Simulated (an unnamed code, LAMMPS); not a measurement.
**What do other settings change for amorphous 47HfO2-53Li2O (mol %) (102 atoms)?**

Density of this cell: 6.11 g/cm³. The cell holds 102 atoms: 16 Hf, 36 Li and 50 O. Cell: a = 10.200 Å, b = 10.200 Å, c = 10.200 Å, α = 90.0°, β = 90.0°, γ = 90.0°. 102 atoms (16 Zr, 36 Li, 50 O) placed at random at 4.25 g/cm³, melted at 5000 K for 10 ps at fixed volume with the Morse and Coulomb pair potential with partial charges (Pedone, Malavasi, Menziani, Cormack and Segre, J. Phys. Chem. B 110, 11780 (2006)). Quenched from 5000 K to 300 K at 100 K/ps and fixed volume, held 10 ps at zero pressure, then minimised at fixed cell. Then Zr was replaced by Hf and the cell scaled by 1.008 (the potential has no terms for the new elements, so the cell is a start for a DFT relaxation).

Geometry: as in the input.

Reference run: Kohn-Sham DFT, PBE, PAW (set soft_2), plane waves (unnamed code), cutoff 420 eV, Γ point, fixed occupations.

* r.m.s. force component: 0.3503 eV/Å
* pressure: -5.828 GPa
* gap (highest filled to lowest empty level): 3.46 eV
* SCF cycles: 10
* time: 31 s on 4 threads of Arm Neoverse V1, shared host

**Question.** The same geometry is run again with each of these changes. How far do the results move, and how long does each run take?
- functional HSE06
- dispersion D4
- cutoff 200 eV
- accuracy high

Differences are against the plane-wave reference (Kohn-Sham DFT, PBE, PAW (set soft_2), plane waves), whose r.m.s. force component is 0.350 eV/Å. Energies are set beside the reference only for runs with its functional, potentials and electron count. The program adds a Pulay correction for the finite basis to its stress, so pressure follows the cutoff otherwise than in a code without one. Times are for 4 threads of Arm Neoverse V1, shared host. The reference's time includes ELF and grids, which some other runs skip.

```tsv
run	Δ force, r.m.s. (meV/Å)	share of r.m.s. force (%)	Δ energy (meV/atom)	Δ pressure (GPa)	Δ gap (eV)	cycles	time	host memory (GiB)
reference	-	-	-	-	-	10	31 s	1.7
functional HSE06	77.0	22.0	-	-4.36	1.53	21	8.9 min	4.4
dispersion D4	6.85	1.96	-	-2.00	0	10	30 s	1.7
cutoff 200 eV	174	49.6	3982	-0.666	-0.19	12	14 s	0.88
accuracy high	0.006	0.0018	0	0	0	13	34 s	1.8
```

Among the changes of functional, dispersion, potentials or spin set against this reference, functional HSE06 moves the forces most, by 77 meV/Å r.m.s. (22 %). Among numerical settings the force difference runs from 0.006 meV/Å (accuracy high) to 174 meV/Å (cutoff 200 eV). The gap changes by +1.53 eV with HSE06. 

[Logs are printed without paths, hosts, clocks, repeated set-up lines and the standing remarks that a program may print on its own settings, such as how far it seeks lower states.]

[Hosts, paths, dates, database ids (printed as entryN), source tags and the programs' standing remarks are cut or masked in the printed files.]
